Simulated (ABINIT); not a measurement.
# PbBrCl (P4/nmm): G0W0 with ABINIT, start to end, part 2 of 3

Aim: the G0W0 gap of PbBrCl (P4/nmm) on PBEsol with spin-orbit coupling, step by step.

ABINIT 10.8.3; PBEsol and many-body steps on it, plane waves. Known limits of the many-body steps: not at the basis limit; screening head approximate; coarse k mesh.

So far. Step 2 (Ground state): The gap is indirect, with the least direct gap 0.10 eV higher.

## Step 3: Bands along the symmetry lines

Level of this step: DFT, PBEsol with spin-orbit coupling, plane waves, norm-conserving pseudopotentials (ABINIT).

Levels along a band path, at the cheap level, show where the edges lie and whether the meshes to come will hold them.

Input file run.abi:

```
acell 3*1.0 Angstrom
rprim 
  4.703055000000 0.000000000000 0.000000000000
  0.000000000000 4.703055000000 0.000000000000
  0.000000000000 0.000000000000 7.902407000000
ntypat 3
znucl 82 35 17
natom 6
typat 1 1 2 2 3 3
xred 
  0.500000000000 0.000000000000 0.766938000000
  0.000000000000 0.500000000000 0.233062000000
  0.000000000000 0.500000000000 0.635174000000
  0.500000000000 0.000000000000 0.364826000000
  0.000000000000 0.000000000000 0.000000000000
  0.500000000000 0.500000000000 0.000000000000
pp_dirpath "pseudos"
pseudos "Pb.upf, Br.upf, Cl.upf"
ecut 34
nspinor 2
iscf -2
irdden 1
kptopt 0
nkpt 39
kpt 
  0.00000000 0.00000000 0.00000000
  0.00000000 0.12500000 0.00000000
  0.00000000 0.25000000 0.00000000
  0.00000000 0.37500000 0.00000000
  0.00000000 0.50000000 0.00000000
  0.12500000 0.50000000 0.00000000
  0.25000000 0.50000000 0.00000000
  0.37500000 0.50000000 0.00000000
  0.50000000 0.50000000 0.00000000
  0.37500000 0.37500000 0.00000000
  0.25000000 0.25000000 0.00000000
  0.12500000 0.12500000 0.00000000
  0.00000000 0.00000000 0.00000000
  0.00000000 0.00000000 0.12500000
  0.00000000 0.00000000 0.25000000
  0.00000000 0.00000000 0.37500000
  0.00000000 0.00000000 0.50000000
  0.00000000 0.12500000 0.50000000
  0.00000000 0.25000000 0.50000000
  0.00000000 0.37500000 0.50000000
  0.00000000 0.50000000 0.50000000
  0.12500000 0.50000000 0.50000000
  0.25000000 0.50000000 0.50000000
  0.37500000 0.50000000 0.50000000
  0.50000000 0.50000000 0.50000000
  0.37500000 0.37500000 0.50000000
  0.25000000 0.25000000 0.50000000
  0.12500000 0.12500000 0.50000000
  0.00000000 0.00000000 0.50000000
  0.00000000 0.50000000 0.00000000
  0.00000000 0.50000000 0.12500000
  0.00000000 0.50000000 0.25000000
  0.00000000 0.50000000 0.37500000
  0.00000000 0.50000000 0.50000000
  0.50000000 0.50000000 0.00000000
  0.50000000 0.50000000 0.12500000
  0.50000000 0.50000000 0.25000000
  0.50000000 0.50000000 0.37500000
  0.50000000 0.50000000 0.50000000
istwfk *1
nband 108
nbdbuf 6
tolwfr 1e-08
nstep 40
prtwf 0
prtvol 0
indata_prefix "in"
outdata_prefix "out"
tmpdata_prefix "tmp"
```

Command:

```
$ OMP_NUM_THREADS=1 mpirun -n 8 abinit run.abi > log
```

Numbers of over 12 decimals in the logs are rounded to 6 here.

Log:

```text
.Version 10.8.3 of ABINIT. v10.8.2 released Aug 2026.

 Symmetries : space group P4/n m m (#129); Bravais tP (primitive tetrag.)
[... echo of the input left out ...]
== DATASET  1 ==================================================================
-   mpi_nproc: 8, omp_nthreads: 1 (-1 if OMP is not activated)

--- !DatasetInfo
iteration_state: {dtset: 1, }
dimensions: {natom: 6, nkpt: 39, mband: 108, nsppol: 1, nspinor: 2, nspden: 1, mpw: 11227, }
cutoff_energies: {ecut:  34.0, pawecutdg:  -1.0, }
electrons: {nelect:   9.20000000E+01, charge:   0.00000000E+00, occopt:   1.00000000E+00, tsmear:   1.00000000E-02, }

 Real(R)+Recip(G) space primitive vectors, cartesian coordinates (Bohr,Bohr^-1):
 R(1)=  8.8874859  0.0000000  0.0000000  G(1)=  0.1125178  0.0000000  0.0000000
 R(2)=  0.0000000  8.8874859  0.0000000  G(2)=  0.0000000  0.1125178  0.0000000
 R(3)=  0.0000000  0.0000000 14.9333850  G(3)=  0.0000000  0.0000000  0.0669641
 Unit cell volume ucvol=  1.1795493E+03 bohr^3
 Angles (23,13,12)=  9.00000000E+01  9.00000000E+01  9.00000000E+01 degrees

 getcut: wavevector=  0.0000  0.0000  0.0000  ngfft=  48  48  80
         ecut(hartree)=     34.000   => boxcut(ratio)=   2.04093

--- Pseudopotential description ------------------------------------------------
- Pb Generated using ONCVPSP code by D. R. Hamann
- 82.00000  22.00000  180509                  znucl, zion, pspdat
12 -116133 2 -1 1760                          pspcod,pspxc,lmax,lloc,mmax
     nproj     2     4     4     0
     spin-orbit psp
        nprojso     4     4     0
  pspatm : epsatm=   27.25424621
         --- l  ekb(1:nproj) -->
             0    2.130668   16.697763
             1    7.396435    1.291849    0.012601    0.004016
             2    3.403104    0.428771    0.001368    0.000153
  spin-orbit 1    1.480451   -0.577089    0.097468   -0.023225
  spin-orbit 2    0.180442   -0.057075    0.015757   -0.000838
 pspatm: atomic psp has been read  and splines computed

- Br Generated using ONCVPSP code by D. R. Hamann
- 35.00000  17.00000  180509                  znucl, zion, pspdat
12 -116133 2 -1 1110                          pspcod,pspxc,lmax,lloc,mmax
     nproj     2     3     2     0
     spin-orbit psp
        nprojso     4     3     0
  pspatm : epsatm=   31.50389662
         --- l  ekb(1:nproj) -->
             0    0.904722    8.531542
             1    5.590547    1.009592    0.011900
             2   -8.972826   -4.023659
  spin-orbit 1    0.454959   -0.256940    0.061748   -0.000672
  spin-orbit 2    0.018238    0.011861   -0.000061
 pspatm: atomic psp has been read  and splines computed

- Cl Generated using ONCVPSP code by D. R. Hamann
- 17.00000   7.00000  180509                  znucl, zion, pspdat
12 -116133 2 -1 1028                          pspcod,pspxc,lmax,lloc,mmax
     nproj     2     3     2     0
     spin-orbit psp
        nprojso     3     4     0
[...]
Non-SCF case, kpt   38 (  0.50000  0.50000  0.37500), residuals and eigenvalues=
[...]
Non-SCF case, kpt   39 (  0.50000  0.50000  0.50000), residuals and eigenvalues=
[...]
2.9351E-01  2.9351E-01  2.9351E-01  2.9351E-01  3.2255E-01  3.2255E-01
  3.2255E-01  3.2255E-01  4.3530E-01  4.3561E-01  4.3606E-01  4.4394E-01

--- !ResultsGS
iteration_state: {dtset: 1, }
comment   : Summary of ground state results
lattice_vectors:
- [  8.8874859,   0.0000000,   0.0000000, ]
- [  0.0000000,   8.8874859,   0.0000000, ]
- [  0.0000000,   0.0000000,  14.9333850, ]
lattice_lengths: [   8.88749,    8.88749,   14.93338, ]
lattice_angles: [ 90.000,  90.000,  90.000, ] # degrees, (23, 13, 12)
lattice_volume:   1.1795493E+03
convergence: {deltae:  0.000E+00, res2:  0.000E+00, residm:  9.998E-09, diffor:  0.000E+00, }
etotal    :  -7.23224088E+02
entropy   :   0.00000000E+00
fermie    :   1.01033142E-01
cartesian_stress_tensor: null
pressure_GPa: null
xred      :
- [  5.0000E-01,   0.0000E+00,   7.6694E-01, Pb]
- [  0.0000E+00,   5.0000E-01,   2.3306E-01, Pb]
- [  0.0000E+00,   5.0000E-01,   6.3517E-01, Br]
- [  5.0000E-01,   0.0000E+00,   3.6483E-01, Br]
- [  0.0000E+00,   0.0000E+00,   0.0000E+00, Cl]
- [  5.0000E-01,   5.0000E-01,   0.0000E+00, Cl]
cartesian_forces: null
force_length_stats: {min: null, max: null, mean: null, }

 Integrated electronic density in atomic spheres:
 ------------------------------------------------
 Atom  Sphere_radius  Integrated_density
[...]
================================================================================

 ----iterations are completed or convergence reached----

 Mean square residual over all n,k,spin=   51.882E-10; max=  99.979E-10
 reduced coordinates (array xred) for    6 atoms
[...]
0.000000000000      0.000000000000      0.000000000000
       0.500000000000      0.500000000000      0.000000000000

 cartesian coordinates (angstrom) at end:
[...]
length scales=  1.889726125908  1.889726125908  1.889726125908 bohr
              =  1.000000000000  1.000000000000  1.000000000000 angstroms
 prteigrs : about to open file out_EIG
 Eigenvalues (hartree) for nkpt=  39  k points:
 kpt#   1, nband=108, wtk=  1.00000, kpt=  0.0000  0.0000  0.0000 (reduced coord)
[...]
kpt#   2, nband=108, wtk=  1.00000, kpt=  0.0000  0.1250  0.0000 (reduced coord)
[...]
kpt#   3, nband=108, wtk=  1.00000, kpt=  0.0000  0.2500  0.0000 (reduced coord)
[...]
kpt#  38, nband=108, wtk=  1.00000, kpt=  0.5000  0.5000  0.3750 (reduced coord)
[...]
0.43272    0.43274    0.43284    0.43435
 kpt#  39, nband=108, wtk=  1.00000, kpt=  0.5000  0.5000  0.5000 (reduced coord)
[...]
0.09017    0.09017    0.09017    0.09017    0.22777    0.22777    0.22777    0.22777
   0.29351    0.29351    0.29351    0.29351    0.32255    0.32255    0.32255    0.32255
   0.43530    0.43561    0.43606    0.44394

== END DATASET(S) ==============================================================
================================================================================

 -outvars: echo values of variables after computation  --------
            nband         108
             nkpt          39
          spgroup         129
 [... the other variables as echoed above ...]

 Calculation completed.
```

Run time: 9.2 min. Hardware: 8 MPI ranks of Arm Neoverse V1, shared host; peak memory 2.2 GiB.

This step gave:

| Quantity | Value |
| --- | --- |
| gap | 2.585 eV |
| k of the valence top | 0, 0, 0.5 |
| k of the conduction bottom | 0.25, 0.25, 0.5 |
| least direct gap | 2.680 eV |

The gap is 2.585 eV, as in the run before at this level.

The electronic bands at the labelled points (eV, zero at the top of the highest filled band):

```csv
point,band 89,band 90,band 91,band 92,band 93,band 94,band 95,band 96
Γ,-0.38,-0.38,-0.35,-0.35,2.84,2.84,3.40,3.40
halfway,-0.19,-0.19,-0.07,-0.07,2.62,2.62,3.41,3.41
X,-0.17,-0.17,-0.17,-0.17,2.86,2.86,2.86,2.86
halfway,-0.13,-0.13,-0.11,-0.11,3.23,3.23,3.34,3.34
M,-0.03,-0.03,-0.03,-0.03,3.47,3.47,3.47,3.47
halfway,-0.26,-0.26,-0.06,-0.06,2.77,2.77,3.31,3.31
Γ,-0.38,-0.38,-0.35,-0.35,2.84,2.84,3.40,3.40
halfway,-0.24,-0.24,-0.21,-0.21,2.81,2.81,3.14,3.14
Z,-0.09,-0.09,0.00,0.00,2.72,2.72,2.86,2.86
halfway,-0.19,-0.19,-0.06,-0.06,2.96,2.96,3.01,3.01
R,-0.11,-0.11,-0.11,-0.11,2.78,2.78,2.78,2.78
halfway,-0.38,-0.38,-0.25,-0.25,2.86,2.86,3.16,3.16
A,-0.30,-0.30,-0.30,-0.30,3.45,3.45,3.45,3.45
halfway,-0.35,-0.35,-0.10,-0.10,2.58,2.58,3.31,3.31
Z,-0.09,-0.09,0.00,0.00,2.72,2.72,2.86,2.86
jump to X,-0.17,-0.17,-0.17,-0.17,2.86,2.86,2.86,2.86
halfway,-0.17,-0.17,-0.17,-0.17,2.82,2.82,2.82,2.82
R,-0.11,-0.11,-0.11,-0.11,2.78,2.78,2.78,2.78
jump to M,-0.03,-0.03,-0.03,-0.03,3.47,3.47,3.47,3.47
halfway,-0.29,-0.29,-0.29,-0.29,3.47,3.47,3.47,3.47
A,-0.30,-0.30,-0.30,-0.30,3.45,3.45,3.45,3.45
```

## Step 4: Empty states on the mesh, 2×2×1 mesh, 288 bands

The sums over transitions need many empty states on a uniform mesh; this step solves for them.

Input file run.abi:

```
acell 3*1.0 Angstrom
rprim 
  4.703055000000 0.000000000000 0.000000000000
  0.000000000000 4.703055000000 0.000000000000
  0.000000000000 0.000000000000 7.902407000000
ntypat 3
znucl 82 35 17
natom 6
typat 1 1 2 2 3 3
xred 
  0.500000000000 0.000000000000 0.766938000000
  0.000000000000 0.500000000000 0.233062000000
  0.000000000000 0.500000000000 0.635174000000
  0.500000000000 0.000000000000 0.364826000000
  0.000000000000 0.000000000000 0.000000000000
  0.500000000000 0.500000000000 0.000000000000
pp_dirpath "pseudos"
pseudos "Pb.upf, Br.upf, Cl.upf"
ecut 34
nspinor 2
ngkpt 2 2 1
nshiftk 1
shiftk 0 0 0
kptopt 1
chksymbreak 0
iscf -2
irdden 1
istwfk *1
nband 288
nbdbuf 26
tolwfr 1e-09
nstep 60
prtvol 0
indata_prefix "in"
outdata_prefix "out"
tmpdata_prefix "tmp"
```

Log:

```text
.Version 10.8.3 of ABINIT. v10.8.2 released Aug 2026.

 Symmetries : space group P4/n m m (#129); Bravais tP (primitive tetrag.)
[... echo of the input left out ...]
== DATASET  1 ==================================================================
-   mpi_nproc: 8, omp_nthreads: 1 (-1 if OMP is not activated)
-    --> not optimal distribution: autoparal keyword recommended in input file <--

--- !DatasetInfo
iteration_state: {dtset: 1, }
dimensions: {natom: 6, nkpt: 3, mband: 288, nsppol: 1, nspinor: 2, nspden: 1, mpw: 11227, }
cutoff_energies: {ecut:  34.0, pawecutdg:  -1.0, }
electrons: {nelect:   9.20000000E+01, charge:   0.00000000E+00, occopt:   1.00000000E+00, tsmear:   1.00000000E-02, }

 Real(R)+Recip(G) space primitive vectors, cartesian coordinates (Bohr,Bohr^-1):
 R(1)=  8.8874859  0.0000000  0.0000000  G(1)=  0.1125178  0.0000000  0.0000000
 R(2)=  0.0000000  8.8874859  0.0000000  G(2)=  0.0000000  0.1125178  0.0000000
 R(3)=  0.0000000  0.0000000 14.9333850  G(3)=  0.0000000  0.0000000  0.0669641
 Unit cell volume ucvol=  1.1795493E+03 bohr^3
 Angles (23,13,12)=  9.00000000E+01  9.00000000E+01  9.00000000E+01 degrees

 getcut: wavevector=  0.0000  0.0000  0.0000  ngfft=  48  48  80
         ecut(hartree)=     34.000   => boxcut(ratio)=   2.04093

--- Pseudopotential description ------------------------------------------------
- Pb Generated using ONCVPSP code by D. R. Hamann
- 82.00000  22.00000  180509                  znucl, zion, pspdat
12 -116133 2 -1 1760                          pspcod,pspxc,lmax,lloc,mmax
     nproj     2     4     4     0
     spin-orbit psp
        nprojso     4     4     0
  pspatm : epsatm=   27.25424621
         --- l  ekb(1:nproj) -->
             0    2.130668   16.697763
             1    7.396435    1.291849    0.012601    0.004016
             2    3.403104    0.428771    0.001368    0.000153
  spin-orbit 1    1.480451   -0.577089    0.097468   -0.023225
  spin-orbit 2    0.180442   -0.057075    0.015757   -0.000838
 pspatm: atomic psp has been read  and splines computed

- Br Generated using ONCVPSP code by D. R. Hamann
- 35.00000  17.00000  180509                  znucl, zion, pspdat
12 -116133 2 -1 1110                          pspcod,pspxc,lmax,lloc,mmax
     nproj     2     3     2     0
     spin-orbit psp
        nprojso     4     3     0
  pspatm : epsatm=   31.50389662
         --- l  ekb(1:nproj) -->
             0    0.904722    8.531542
             1    5.590547    1.009592    0.011900
             2   -8.972826   -4.023659
  spin-orbit 1    0.454959   -0.256940    0.061748   -0.000672
  spin-orbit 2    0.018238    0.011861   -0.000061
 pspatm: atomic psp has been read  and splines computed

- Cl Generated using ONCVPSP code by D. R. Hamann
- 17.00000   7.00000  180509                  znucl, zion, pspdat
12 -116133 2 -1 1028                          pspcod,pspxc,lmax,lloc,mmax
     nproj     2     3     2     0
[...]
Non-SCF case, kpt    1 (  0.00000  0.00000  0.00000), residuals and eigenvalues=
  4.78E-10  6.39E-10  5.09E-10  5.90E-10  1.73E-10  3.95E-10  2.07E-10  9.49E-10
  3.83E-10  9.94E-10  1.97E-10  9.95E-10  1.84E-10  3.39E-10  2.16E-10  3.36E-10
  2.21E-10  2.90E-10  2.58E-10  3.58E-10  2.17E-10  2.72E-10  1.61E-10  3.67E-10
[...]
-4.9738E+00 -4.9738E+00 -4.9738E+00 -4.9738E+00 -3.4471E+00 -3.4471E+00
 -3.4471E+00 -3.4471E+00 -2.6232E+00 -2.6232E+00 -2.6232E+00 -2.6232E+00
 -2.6225E+00 -2.6225E+00 -2.6225E+00 -2.6225E+00 -2.0862E+00 -2.0862E+00
[...]
1.3114E+00  1.3114E+00  1.3456E+00  1.3456E+00  1.3563E+00  1.3563E+00
  1.3711E+00  1.3711E+00  1.3779E+00  1.3784E+00  1.3849E+00  1.3983E+00
 prteigrs : prtvol=0 or 1, do not print more k-points.

--- !ResultsGS
iteration_state: {dtset: 1, }
comment   : Summary of ground state results
lattice_vectors:
- [  8.8874859,   0.0000000,   0.0000000, ]
- [  0.0000000,   8.8874859,   0.0000000, ]
- [  0.0000000,   0.0000000,  14.9333850, ]
lattice_lengths: [   8.88749,    8.88749,   14.93338, ]
lattice_angles: [ 90.000,  90.000,  90.000, ] # degrees, (23, 13, 12)
lattice_volume:   1.1795493E+03
convergence: {deltae:  0.000E+00, res2:  0.000E+00, residm:  9.976E-10, diffor:  0.000E+00, }
etotal    :  -7.23224088E+02
entropy   :   0.00000000E+00
fermie    :   1.01033142E-01
cartesian_stress_tensor: null
pressure_GPa: null
xred      :
- [  5.0000E-01,   0.0000E+00,   7.6694E-01, Pb]
- [  0.0000E+00,   5.0000E-01,   2.3306E-01, Pb]
- [  0.0000E+00,   5.0000E-01,   6.3517E-01, Br]
- [  5.0000E-01,   0.0000E+00,   3.6483E-01, Br]
- [  0.0000E+00,   0.0000E+00,   0.0000E+00, Cl]
- [  5.0000E-01,   5.0000E-01,   0.0000E+00, Cl]
cartesian_forces: null
force_length_stats: {min: null, max: null, mean: null, }

 Integrated electronic density in atomic spheres:
 ------------------------------------------------
 Atom  Sphere_radius  Integrated_density
[...]
================================================================================

 ----iterations are completed or convergence reached----

 Mean square residual over all n,k,spin=   53.806E-11; max=  99.757E-11
 reduced coordinates (array xred) for    6 atoms
[...]
0.000000000000      0.000000000000      0.000000000000
       0.500000000000      0.500000000000      0.000000000000

 cartesian coordinates (angstrom) at end:
    1      2.351527     0.000000     6.060656
[...]
5      0.000000     0.000000     0.000000
    6      2.351527     2.351527     0.000000
 length scales=  1.889726125908  1.889726125908  1.889726125908 bohr
              =  1.000000000000  1.000000000000  1.000000000000 angstroms
 prteigrs : about to open file out_EIG
 Eigenvalues (hartree) for nkpt=   3  k points:
 kpt#   1, nband=288, wtk=  0.25000, kpt=  0.0000  0.0000  0.0000 (reduced coord)
[...]
1.30583    1.30583    1.30795    1.30795    1.31144    1.31144    1.34556    1.34557
   1.35626    1.35628    1.37108    1.37112    1.37785    1.37845    1.38494    1.39825
 prteigrs : prtvol=0 or 1, do not print more k-points.

== END DATASET(S) ==============================================================
================================================================================

 -outvars: echo values of variables after computation  --------
            nband         288
             nkpt           3
          spgroup         129
 [... the other variables as echoed above ...]

 Calculation completed.
```

Elapsed: 10 min, on 8 MPI ranks; peak memory 1.1 GiB.

This step gave:

```yaml
gap: 2.871 eV
k_of_the_valence_top: 0.5, 0.5, 0
k_of_the_conduction_bottom: 0, 0, 0
least_direct_gap: 3.031 eV
k_points_computed: 3
lowest_point_of_the_top_converged_band_above_the_valence_top: 32.07 eV
```

On this mesh the gap is 2.871 eV. The earlier step found 2.585 eV, so this mesh misses an edge.

## Step 5: Screening, 2×2×1 mesh, 262 bands, screening to 98 eV

The RPA dielectric matrix is built and inverted for each q.

This step: RPA screening on PBEsol with spin-orbit coupling, plane waves, norm-conserving pseudopotentials.

run.abi: that of step 4 with these lines changed.

```diff
@@ -25,10 +25,11 @@
 chksymbreak 0
-iscf -2
-irdden 1
 istwfk *1
-nband 288
-nbdbuf 26
-tolwfr 1e-09
-nstep 60
-prtvol 0
+occopt 1
+irdwfk 1
+optdriver 3
+nband 262
+ecuteps 3.6
+inclvkb 0
+awtr 1
+symchi 1
 indata_prefix "in"
```

Log:

```text
.Version 10.8.3 of ABINIT. v10.8.2 released Aug 2026.

 Symmetries : space group P4/n m m (#129); Bravais tP (primitive tetrag.)
[... echo of the input left out ...]
== DATASET  1 ==================================================================
-   mpi_nproc: 8, omp_nthreads: 1 (-1 if OMP is not activated)

--- !DatasetInfo
iteration_state: {dtset: 1, }
dimensions: {natom: 6, nkpt: 3, mband: 262, nsppol: 1, nspinor: 2, nspden: 1, mpw: 11227, }
cutoff_energies: {ecut:  34.0, pawecutdg:  -1.0, }
electrons: {nelect:   9.20000000E+01, charge:   0.00000000E+00, occopt:   1.00000000E+00, tsmear:   1.00000000E-02, }

 SCREENING: Calculation of the susceptibility and dielectric matrices

 Based on a program developped by R.W. Godby, V. Olevano, G. Onida, and L. Reining.
 Incorporated in ABINIT by V. Olevano, G.-M. Rignanese, and M. Torrent.
.Using double precision arithmetic ; gwpc =  8

[... cell and pseudopotentials left out ...]
--------------------------------------------------------------------------------

 ==== K-mesh for the wavefunctions ====
 Number of points in the irreducible wedge :     3
[... list of points left out ...]
 Together with 16 symmetry operations and time-reversal symmetry
 yields     4 points in the full Brillouin Zone.

 ==== Q-mesh for the screening function ====
 Number of points in the irreducible wedge :     3
[... list of points left out ...]
 Together with 16 symmetry operations and time-reversal symmetry
 yields     4 points in the full Brillouin Zone.

 setmesh: FFT mesh size selected  =    32x   32x   54
          total number of points  =        55296

 vcoul_init : cutoff-mode = AUXILIARY_FUNCTION
 q-points for optical limit:   1
     1)      0.000010    0.000020    0.000030

- screening: taking advantage of time-reversal symmetry
- Maximum band index for partially occupied states nbvw = 92
- Remaining bands to be divided among processors   nbcw = 170
- Number of bands treated by each node ~21

 Number of electrons calculated from density =   92.0000; Expected =   92.0000
 average of density, n =  0.077996
 r_s =    1.4519
 omega_plasma =   26.9396 [eV]

 calculating chi0 at frequencies [eV] :
  1    0.000000E+00    0.000000E+00
  2    0.000000E+00    2.693962E+01

--------------------------------------------------------------------------------
  q-point number  1        q = ( 0.000000, 0.000000, 0.000000) [r.l.u.]
--------------------------------------------------------------------------------
[... chi0 elements left out ...]
 For q-point:  0.000010 0.000020 0.000030
  dielectric constant =   6.3583
  dielectric constant without local fields =   7.3492

  Average fulfillment of the sum rule on Im[epsilon] for q-point    1 :     41.72  [%]
[... wings left out ...]
  q-point number  2        q = ( 0.500000, 0.000000, 0.000000) [r.l.u.]
--------------------------------------------------------------------------------
[... chi0 elements left out ...]
  Average fulfillment of the sum rule on Im[epsilon] for q-point    2 :     45.20  [%]

 [... 1 further q-points ...]
```

Elapsed: 71 s, on 8 MPI ranks; peak memory 6.1 GiB.

This step gave:

- ε∞ with local fields, on this mesh, along the program's q direction: 6.358
- the same without local fields: 7.349
- plasma frequency: 26.94 eV
- plane waves in the screening matrix: 385

Local fields lower ε∞ by 13 %. On a Γ-centred mesh this coarse the value itself is usually too large, while a short band sum pulls it down.

(Part 2 of 3 ends here.)

[Paths, hosts, dates, memory and timing lines, banners, echoed tables and standing remarks are left out of the program output.]

[Logs are printed without paths, hosts, clocks, repeated set-up lines and the standing remarks that a program may print on its own settings, such as how far it seeks lower states.]

[Runs of the session that timed out or met a known fault of the program may be left out.]

[Hosts, paths, dates, database ids (printed as entryN), source tags and the programs' standing remarks are cut or masked in the printed files.]

[G0W0 gaps are taken among the corrected bands and points alone; a level outside them can change the order at an edge.]

[Where the unnamed code stands beside ABINIT at settings called matched, ABINIT's density can come from a denser mesh and the files from another edition; pairs whose starting gaps differed by over 0.03 eV were left out, so agreement reads better than it is.]
